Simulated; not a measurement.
# GaP (F-43m): ε∞ against k divisions along a1, fitted and tested on a withheld row

System: GaP (F-43m), 1 P and 1 Ga in the cell. Cell as run: a = 3.812, b = 3.812, c = 3.812 Å, angles 60.0, 60.0, 60.0°, 2 atoms. From the study “GaP (F-43m): the dielectric response against the k mesh”.

Method: DFT LDA, scalar-relativistic, plane waves, PAW; PAW set soft_1. Settings shared by all rows: cutoff 420 eV. The highest mode without the field stays within 1 cm⁻¹ of its last value from 6 divisions on. The PAW files were made for PBE; the program adapts parts of them to the functional of the run, but their partial waves stay those of PBE, an approximation that was not tested in this session. Only the zone centre was solved, so an instability at another wavevector cannot show here.

One cell throughout; the field response is solved on the k mesh of the run itself.

Computed values, one withheld:

```tsv
k divisions along a1	ε∞
4	8.670
6	9.800
8	10.289
10	10.490
12	?
14	10.609
16	10.624
20	10.633
```

Q: Fit the rows given and predict the ε∞ at k divisions along a1 = 12.

**Law.** In an insulator the error of a k mesh falls about exponentially with the number of divisions N, so ε∞ is a straight line in u = exp(−N/N₀); trying N₀ in steps of 0.1 on the rows given, the residuals are least at N₀ = 2.3. Only rows from 6 divisions up are used. In symbols, ε∞ = c0 + c1 u.

**Fit.** Least squares on 6 rows: the means are 0.0201365 for u and 10.4075 for the value; the sums about the means are Sxx = 0.00411447 and Sxy = -0.0466189. So c1 = Sxy/Sxx = -11.3305 and c0 = 10.4075 − c1 × 0.0201365 = 10.6357.

```tsv
k divisions along a1	computed	fit	computed − fit
6	9.800	9.8014	-0.0014
8	10.289	10.2860	0.0030
10	10.490	10.4891	0.0009
14	10.609	10.6100	-0.0010
16	10.624	10.6249	-0.0009
20	10.633	10.6338	-0.0008
```

The intercept, 10.636, is this law's estimate for an infinitely dense mesh; one exponential need not hold in the tail.

**Prediction.** At k divisions along a1 = 12 the law predicts 10.5743. The computed value is 10.574, within one unit of its last digit of the prediction. The row lies between fitted rows, so this is an interpolation. The miss is of the size of the rounding of the printed values.

Wall times in the study that this comes from, which may hold more runs than are used here (LDA, GaP, 2 atoms, cutoff 420 eV), all on 4 threads of AMD EPYC 7B13 (Zen 3), shared host:

| run | k-mesh | runs | wall time |
| --- | --- | --- | --- |
| cell relaxation | 8×8×8 | 2 | 1 to 2.3 s each |
| DFPT phonons | 4×4×4 | 1 | 1.6 s |
| DFPT phonons | 6×6×6 | 1 | 3 s |
| DFPT phonons | 8×8×8 | 1 | 5.4 s |
| DFPT phonons | 10×10×10 | 1 | 9.3 s |
| DFPT phonons | 12×12×12 | 1 | 15 s |
| DFPT phonons | 14×14×14 | 1 | 23 s |
| DFPT phonons | 16×16×16 | 1 | 34 s |
| DFPT phonons | 20×20×20 | 1 | 62 s |

[Logs are printed without paths, hosts, clocks, repeated set-up lines and the standing remarks that a program may print on its own settings, such as how far it seeks lower states.]

[Hosts, paths, dates, database ids (printed as entryN), source tags and the programs' standing remarks are cut or masked in the printed files.]
